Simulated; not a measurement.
## SnSe2 (layers cut from the bulk crystal): band gap by G0W0 on PBE

Wanted: the gap of SnSe2 (layers cut from the bulk crystal) with a many-body correction, and the time that it takes.

Calculated with an electronic-structure code; PBE, then G0W0 on it, plane waves, PAW.

This is a report of a sequence of runs, with most program output left out.

In doubt: masses and optical values from hybrid runs of this build are listed as unsure (in some of the runs), which bears on the screening that GW takes from such a start.

**1. Starting point**

The cell holds 9 atoms: 6 Se and 3 Sn. Its edges and angles: a = 3.811 Å, b = 3.811 Å, c = 57.900 Å, α = 90.0°, β = 90.0°, γ = 120.0°. It derives from SnSe2. Regions: layer 1, 3 atoms (2 Se and 1 Sn); layer 2, 3 atoms (2 Se and 1 Sn); layer 3, 3 atoms (2 Se and 1 Sn). Vacuum lies along c.

The start is a generated structure, not a measured one. At the settings of the band run the largest force is still 0.10 eV/Å. The Coulomb interaction is cut off across the vacuum.

**2. Relaxation**

The structure is relaxed first.

This step: DFT, PBE-D3(BJ), plane waves, PAW; PAW set soft_1.

Input file input.yaml:

```yaml
crystal:
  lattice:
    - [3.811, 0.0, 0.0]
    - [-1.9055, 3.3004228138, 0.0]
    - [0.0, 0.0, 57.9]
  atoms:
    - { symbol: Se, position: [0.33333333, 0.66666667, 0.3676361999] }
    - { symbol: Sn, position: [0.0, 0.0, 0.394024179] }
    - { symbol: Se, position: [0.66666667, 0.33333333, 0.4204121582] }
    - { symbol: Se, position: [0.33333333, 0.66666667, 0.4736120208] }
    - { symbol: Sn, position: [0.0, 0.0, 0.5] }
    - { symbol: Se, position: [0.66666667, 0.33333333, 0.5263879792] }
    - { symbol: Se, position: [0.33333333, 0.66666667, 0.5795878418] }
    - { symbol: Sn, position: [0.0, 0.0, 0.605975821] }
    - { symbol: Se, position: [0.66666667, 0.33333333, 0.6323638001] }
  periodic: [true, true, false]
kpoints:
  mp_grid: { grid: [6, 6, 1] }
hamiltonian:
  xc: pbe
  dispersion: d3bj
  pseudopotentials: { kind: paw, paw: { folder: soft_1 } }
scf:
  occupations: { method: fermi_dirac, width: 0.02 }
relax:
  f_tol: 0.01
  max_steps: 100
  cell: {}
```

Launch:

```
> dft run input.yaml --threads 2 --pin off --max-ram 92160MiB --backend cuda --events-out ev --progress --plain --runs-dir out --devices 1 --max-vram 13GiB
```

The job ended after 27 s (1 × NVIDIA H100 80GB HBM3 (shared by 6 runs) with 2 threads of AMD EPYC 7R13 (Zen 3), shared host; peak memory 1.1 GiB; 31 s of CPU time).

Step by step:

```tsv
step	energy less that of the first step (eV)	largest force component (eV/Å)	volume (Å³)
1	0.0000	0.8069	728.26
2	0.1202	0.9327	730.40
3	-0.1836	0.0491	737.22
4	-0.1886	0.0192	737.01
5	-0.1892	0.0032	738.75
6	-0.1892	0.0014	739.31
7*	-0.1894	0.0013	739.31
```

Relaxation steps marked * repeat the geometry before them on a plane-wave basis chosen anew for their cell, so energy and pressure can jump there. Relaxation step 2 was tried and not accepted.

Forces are held to the 12 operations that the run works with; a distortion that breaks them can't arise in this run.

```tsv
cell as run	before	after	change
a (Å)	3.811	3.840	+0.8 %
b (Å)	3.811	3.840	+0.8 %
```

The atoms that moved most (Å, along periodic axes as changes of fractional coordinates times the final cell, across vacuum about the mean position):

```tsv
atom	dx	dy	dz	length
Se7	0.000	0.000	-0.209	0.209
Se3	0.000	0.000	0.209	0.209
Sn8	0.000	0.000	-0.143	0.143
Sn2	0.000	0.000	0.143	0.143
Se9	0.000	0.000	-0.078	0.078
Se1	0.000	0.000	0.078	0.078
Se4	0.000	0.000	-0.064	0.064
Se6	0.000	0.000	0.064	0.064
```

The program's warnings for this run: band table not solved further.

**3. Bands along the symmetry lines**

Levels along a band path and on the mesh show where this functional puts the band edges.

This step: DFT, PBE, plane waves, PAW; PAW set soft_1.

The cell differs from the one that the last finished run ended in (c 57.900 → 53.500 Å).

Input file input.yaml:

```yaml
crystal:
  lattice:
    - [3.8397906219, 0.0, 0.0]
    - [-1.9198953109, 3.3253562237, 0.0]
    - [0.0, 0.0, 53.5]
  atoms:
    - { symbol: Se, position: [0.3333333333, 0.6666666667, 0.3582045063] }
    - { symbol: Sn, position: [0.0, 0.0, 0.3879861572] }
    - { symbol: Se, position: [0.6666666667, 0.3333333333, 0.4177714918] }
    - { symbol: Se, position: [0.3333333333, 0.6666666667, 0.4702486974] }
    - { symbol: Sn, position: [0.0, 0.0, 0.5] }
    - { symbol: Se, position: [0.6666666667, 0.3333333333, 0.5297513026] }
    - { symbol: Se, position: [0.3333333333, 0.6666666667, 0.5822285082] }
    - { symbol: Sn, position: [0.0, 0.0, 0.6120138428] }
    - { symbol: Se, position: [0.6666666667, 0.3333333333, 0.6417954937] }
  periodic: [true, true, false]
kpoints:
  mp_grid: { grid: [6, 6, 1] }
  band_path:
    path:
      - [0, 0, 0]
      - [0.5, 0, 0]
      - [0.3333333333333, 0.3333333333333, 0]
      - [0, 0, 0]
    npoints: 10
hamiltonian:
  xc: pbe
  pseudopotentials: { kind: paw, paw: { folder: soft_1 } }
scf:
  occupations: { method: fermi_dirac, width: 0.02 }
  n_extra_bands: 7
output:
  eigenvalues: true
  forces: true
  stress: true
  write_density: true
  write_potential: true
  elf: true
  volumetric_format: npy
```

Run time: 12 s. Hardware: 1 × NVIDIA H100 80GB HBM3 (shared by 6 runs) with 2 threads; peak memory 1.3 GiB.

This step gave:

* filled bands: 69
* gap: 0.6444 eV
* valence top at: k = (0.100, 0.100, 0.000)
* conduction bottom at: M
* least direct gap: 0.9275 eV
* cell height: 53.5 Å
* thickness between outer atoms: 15.17 Å
* ionisation potential (top face): 5.888 eV
* electron affinity (top face): 5.243 eV

Over mesh and path the gap is 0.644 eV, from k = (0.100, 0.100, 0.000) to k = (0.500, 0.000, 0.000). The least direct gap found is 0.927 eV, at k = (0.450, 0.000, 0.000).

Electronic bands along the path, in eV, zero at the top of the highest nominally filled band:

```tsv
point	band 66	band 67	band 68	band 69	band 70	band 71	band 72	band 73
Γ	-0.22	-0.22	-0.16	-0.16	1.08	1.71	2.29	2.95
halfway	-0.45	-0.24	-0.22	-0.10	1.35	1.71	2.00	3.83
M	-0.80	-0.73	-0.48	-0.29	0.64	0.70	1.08	3.75
halfway	-1.05	-0.87	-0.61	-0.43	1.34	1.47	1.55	4.50
K	-0.98	-0.98	-0.45	-0.45	1.12	1.64	2.16	4.58
halfway	-1.00	-0.75	-0.28	-0.13	1.95	2.01	2.02	4.46
Γ	-0.22	-0.22	-0.16	-0.16	1.08	1.71	2.29	2.95
```

ELF in the ca plane at fractional y = 0.000, with atoms of Sn within 0.2 Å of it. It is the smooth field of the valence electrons, not physical close to the nuclei.

Ten even steps from '0' (0.00) to '9' (0.73), each cell a mean:
```
00000000000000000000233100232100000013310013
00000000000000000012343322343210001234332233
00000000000000002356665333466652013566543345
00000000000000024789986423579984116898743347
00000000000000136899986312589995127999742247
00000000000000135899986322589995126999742247
00000000000000013578876433578873014788643346
00000000000000001234554333345431002345433334
00000000000000000001233101333100000123320023
00000000000000000000232000232100000012310013
```
Columns run along c (16.0 Å, from fractional 0.22 to 0.52 of the cell), rows up along a (3.8 Å). Atoms in or near the plane, at fractional coordinates: Sn at (0.39, 0.00), Sn at (0.50, 0.00).

Electrostatic potential energy in the ca plane at fractional y = 0.000, with atoms of Sn within 0.2 Å of it. With pseudopotentials it is smooth inside the atoms' cores, unlike the true potential.

Ten even steps from '0' (-33 eV) to '9' (0 eV), each cell a mean:
```
99999999999999999999861396048999999997217812
99999999999999999999874000268999999998510005
99999999999999999999887545788899999988764467
99999999999999999998888888888889999888888888
99999999999999999987778888887789998877888888
99999999999999999988788888887789999877888888
99999999999999999998888777788899999888877778
99999999999999999999886211578999999998731137
99999999999999999999872042058999999997303303
99999999999999999999860598037999999987129921
```
Columns run along c (16.0 Å, from fractional 0.22 to 0.52 of the cell; values clipped at the 3rd and 97th percentile), rows up along a (3.8 Å). Atoms in or near the plane, at fractional coordinates: Sn at (0.39, 0.00), Sn at (0.50, 0.00).

**4. The quasiparticle correction**

G0W0 replaces the xc potential by a self-energy built once from the orbitals of the start. Levels are corrected in the window of bands that the input names, at points of the mesh.

This step: G0W0 on PBE, plane waves, PAW; PAW set soft_1.

input.yaml, the sections that differ from step 3:

```yaml
kpoints:
  mp_grid: { grid: [6, 6, 1] }
scf:
  occupations: { method: fixed }
  convergence: { dr2_threshold: 1.0e-10 }
gw:
  n_empty_bands: 812
  ecut_chi: 65.0
  qp_bands: [v3, c3]
  qp_kpoints: band_edges
  screening: { model: contour_deformation }
# crystal, hamiltonian: as in step 3
# output: removed
```

The job ended after 1.9 min (1 × NVIDIA H100 80GB HBM3 (shared by 6 runs) with 2 threads; peak memory 3.6 GiB).

Numbers from this step:

```yaml
bands_summed: 881
plane_waves_in_the_screening_matrix: 881
q_points_in_the_mesh: 36
g0w0_gap_over_the_corrected_points: 1.227 eV
k_of_the_valence_top: 0, 0.1667, 0
k_of_the_conduction_bottom: 0, -0.5, 0
starting_gap_on_the_mesh: 0.6861 eV
z_at_the_valence_top: 0.7187
z_at_the_conduction_bottom: 0.7429
least_direct_g0w0_gap_over_the_corrected_points: 1.499 eV
```

Over all 7 irreducible mesh points the G0W0 gap is 1.227 eV, from k = (0.000, 0.167, 0.000) to k = (0.000, -0.500, 0.000). The PBE gap of this run on the mesh is 0.686 eV. The two states that bound the G0W0 gap lie that far apart at the start, so the correction of the gap is 1.227 − 0.686 = +0.541 eV.

Labels follow the order of the start: v1 is the top filled band, c1 the lowest empty one; levels that stay degenerate share a row, the window can cut a multiplet, doubted levels are not marked in this list, bands outside the window were not corrected, and the list may be a part of the corrected levels. Levels before and after the correction, in eV, zero at the valence-band top of each column:

```tsv
	conduction bottom	valence top
Kohn-Sham	0.69	0.00
G0W0	1.23	0.00
```

```tsv
	level	occupation	energy (eV)
Kohn-Sham	(0 0.167 0) v3	2	-0.112
Kohn-Sham	(0 0.167 0) v2	2	-0.077
Kohn-Sham	(0 0.167 0) v1	2	0.000
Kohn-Sham	(0 0.167 0) c1	0	1.911
Kohn-Sham	(0 0.167 0) c2	0	2.131
Kohn-Sham	(0 0.167 0) c3	0	2.336
Kohn-Sham	(0 -0.5 0) v3	2	-0.688
Kohn-Sham	(0 -0.5 0) v2	2	-0.440
Kohn-Sham	(0 -0.5 0) v1	2	-0.247
Kohn-Sham	(0 -0.5 0) c1	0	0.686
Kohn-Sham	(0 -0.5 0) c2	0	0.738
Kohn-Sham	(0 -0.5 0) c3	0	1.118
G0W0	(0 0.167 0) v3	2	-0.131
G0W0	(0 0.167 0) v2	2	-0.088
G0W0	(0 0.167 0) v1	2	0.000
G0W0	(0 0.167 0) c1	0	2.580
G0W0	(0 0.167 0) c2	0	2.839
G0W0	(0 0.167 0) c3	0	3.054
G0W0	(0 -0.5 0) v3	2	-0.737
G0W0	(0 -0.5 0) v2	2	-0.490
G0W0	(0 -0.5 0) v1	2	-0.272
G0W0	(0 -0.5 0) c1	0	1.227
G0W0	(0 -0.5 0) c2	0	1.293
G0W0	(0 -0.5 0) c3	0	1.687
```

The parts of the quasiparticle energy for the two states that bound the G0W0 gap, in eV on the run's own scale (QP = start + Σx + Σc − Vxc, with Σc at the quasiparticle energy):

```tsv
edge	k	band	start	Σx	Σc	Vxc	Z	QP
valence top	(0.000, 0.167, 0.000)	69	−5.929	−17.527	1.694	−15.593	0.719	−6.169
conduction bottom	(0.000, -0.500, 0.000)	70	−5.243	−11.282	−2.587	−14.170	0.743	−4.942
```

**5. Spin-orbit coupling**

This run has two-component orbitals with spin-orbit coupling.

This step: DFT, PBE with spin-orbit coupling, plane waves, PAW; PAW set soft_1.

input.yaml, as its differences from that of step 4:

```diff
@@ -18,13 +18,26 @@
   mp_grid: { grid: [6, 6, 1] }
+  band_path:
+    path:
+      - [0.0, 0.0, 0.0]
+      - [0.5, 0.0, 0.0]
+      - [0.3333333333, 0.3333333333, 0.0]
+      - [0.1, 0.1, 0.0]
+      - [0.45, 0.0, 0.0]
+    npoints: 1
 hamiltonian:
   xc: pbe
-  pseudopotentials: { kind: paw, paw: { folder: soft_1 } }
+  pseudopotentials: { kind: paw_fr, paw: { folder: soft_1 } }
 scf:
-  occupations: { method: fixed }
-  convergence: { dr2_threshold: 1.0e-10 }
-gw:
-  n_empty_bands: 812
-  ecut_chi: 65.0
-  qp_bands: [v3, c3]
-  qp_kpoints: band_edges
-  screening: { model: contour_deformation }
+  occupations: { method: fermi_dirac, width: 0.02 }
+  n_extra_bands: 14
+magnetization:
+  noncollinear: true
+  spin_orbit: true
+output:
+  eigenvalues: true
+  forces: true
+  stress: true
+  write_density: true
+  write_potential: true
+  elf: true
+  volumetric_format: npy
```

It took 15 s on 1 × NVIDIA H100 80GB HBM3 (shared by 6 runs) with 2 threads; peak memory 1.9 GiB; 19 s of CPU time.

Numbers from this step:

```yaml
gap: 0.6265 eV
valence_top_at: k = (0.000, 0.167, 0.000)
conduction_bottom_at: M
least_direct_gap: 0.9360 eV
cell_height: 53.5 Å
thickness_between_outer_atoms: 15.17 Å
ionisation_potential_top_face: 5.852 eV
electron_affinity_top_face: 5.225 eV
```

Over mesh and listed points the gap is 0.627 eV, from k = (0.000, 0.167, 0.000) to k = (0.500, 0.000, 0.000). The least direct gap found is 0.936 eV, at k = (0.450, 0.000, 0.000). PBE+SOC against PBE: 0.627 − 0.644 = −0.017 eV. Mesh, set of files and cutoff are the same, but the valence top lies at another k point, so this need not be the shift of one pair of states. The spin-orbit run sees mesh and listed points alone, so its gap is an upper bound: the coupling can move an edge off these points, and the change over the zone, its sign included where it is small, is not known.

**6. Side by side**

Each gap is the least one over the points named; times are wall times on shared hosts, not benchmarks. A G0W0 time includes the run's own self-consistent start. Runs with listed points see these and the mesh alone, so an edge that moves elsewhere is missed. Rows marked * are further runs, not shown as steps, whose inputs differ from the G0W0 step on the same start in the columns given; solver thresholds can differ too. Symmetry makes (0.500, 0.000, 0.000) and (0.000, -0.500, 0.000) one point.

```tsv
level	mesh	files, cutoff	bands summed, screening	points	gap (eV)	valence top	conduction bottom	least direct gap (eV)	time
PBE	6×6×1	soft_1 PAW, 420 eV	-	mesh and path	0.644	(0.100, 0.100, 0.000)	(0.500, 0.000, 0.000)	0.927	12 s
PBE+SOC	6×6×1	soft_1 PAW, 420 eV	-	mesh and listed points	0.627	(0.000, 0.167, 0.000)	(0.500, 0.000, 0.000)	0.936	15 s
G0W0@PBE*	6×6×1	soft_1 PAW, 420 eV	404, 36 eV	all 7 irreducible mesh points	1.214	(0.000, 0.167, 0.000)	(0.000, -0.500, 0.000)	1.501	37 s
G0W0@PBE	6×6×1	soft_1 PAW, 420 eV	881, 65 eV	all 7 irreducible mesh points	1.227	(0.000, 0.167, 0.000)	(0.000, -0.500, 0.000)	1.499	1.9 min
```

**7. Results**

```json
{
 "PBE gap over mesh and path": "0.644 eV, from k = (0.100, 0.100, 0.000) to k = (0.500, 0.000, 0.000)",
 "G0W0@PBE gap over all 7 irreducible mesh points": "1.227 eV, from k = (0.000, 0.167, 0.000) to k = (0.000, -0.500, 0.000)",
 "PBE+SOC gap over mesh and listed points": "0.627 eV",
 "GW settings": "6×6×1 mesh, 812 empty bands, screening to 65 eV, PAW set soft_1 files",
 "known limits": "finite bands, screening cutoff and k mesh; no spin-orbit coupling in G0W0; screening cutoff under 40 eV in some runs"
}
```

**Reading.** Over all 7 irreducible mesh points the G0W0 gap is 1.227 eV, from k = (0.000, 0.167, 0.000) to k = (0.000, -0.500, 0.000). The PBE gap of this run on the mesh is 0.686 eV. The two states that bound the G0W0 gap lie that far apart at the start, so the correction of the gap is 1.227 − 0.686 = +0.541 eV. The valence state moves by −6.169 − (−5.929) = −0.240 eV and the conduction state by −4.942 − (−5.243) = +0.301 eV, on the run's own scale; with 404 bands the edge states move by +0.042 and +0.570 eV, so the split between the edges depends on the bands and cutoff. Over mesh and path, PBE puts the valence top at k = (0.100, 0.100, 0.000), where no G0W0 correction was computed. The G0W0 gap over the whole zone is therefore not known from this run; at its settings it can only be equal to or under the 1.227 eV found, and no correction is carried over from another point. For the start itself the gap is 0.644 eV over mesh and path and 0.686 eV on the mesh of the G0W0 run. From 404 bands and 36 eV to 881 bands and 65 eV the gap moves by 1.227 − 1.214 = +0.013 eV; bands and screening cutoff rise together, so their parts are not told apart. Two runs can't test a law of convergence, so the limit is not known. G0W0 on other starts in this series, not shown as steps and not all at these settings: 1.591 eV on HSE06 (6×6×1, soft_1 PAW, 446 bands, 39 eV). PBE+SOC against PBE: 0.627 − 0.644 = −0.017 eV. Mesh, set of files and cutoff are the same, but the valence top lies at another k point, so this need not be the shift of one pair of states. The spin-orbit run sees mesh and listed points alone, so its gap is an upper bound: the coupling can move an edge off these points, and the change over the zone, its sign included where it is small, is not known. What spin-orbit coupling does to the G0W0 levels was not computed, so no sum with the G0W0 gap is formed. The G0W0 runs are scalar-relativistic. No pair of G0W0 runs that differ in the mesh alone is shown (6×6×1 is a supercell whose nearest images lie 23 Å apart), so the error from the mesh is not known here. G0W0 is shown with one set of atomic data (soft_1 PAW), so the error from the files is not known here. A screening cutoff under 40 eV is crude: G0W0@PBE with 404 bands at 36 eV.

[Paths, hosts, dates, memory and timing lines, banners, echoed tables and standing remarks are left out of the program output.]

[Logs are printed without paths, hosts, clocks, repeated set-up lines and the standing remarks that a program may print on its own settings, such as how far it seeks lower states.]

[Runs of the session that timed out or met a known fault of the program may be left out.]

[Cells called generated may have been cut or substituted from an entry of the Crystallography Open Database or the Materials Project.]

[Hosts, paths, dates, database ids (printed as entryN), source tags and the programs' standing remarks are cut or masked in the printed files.]
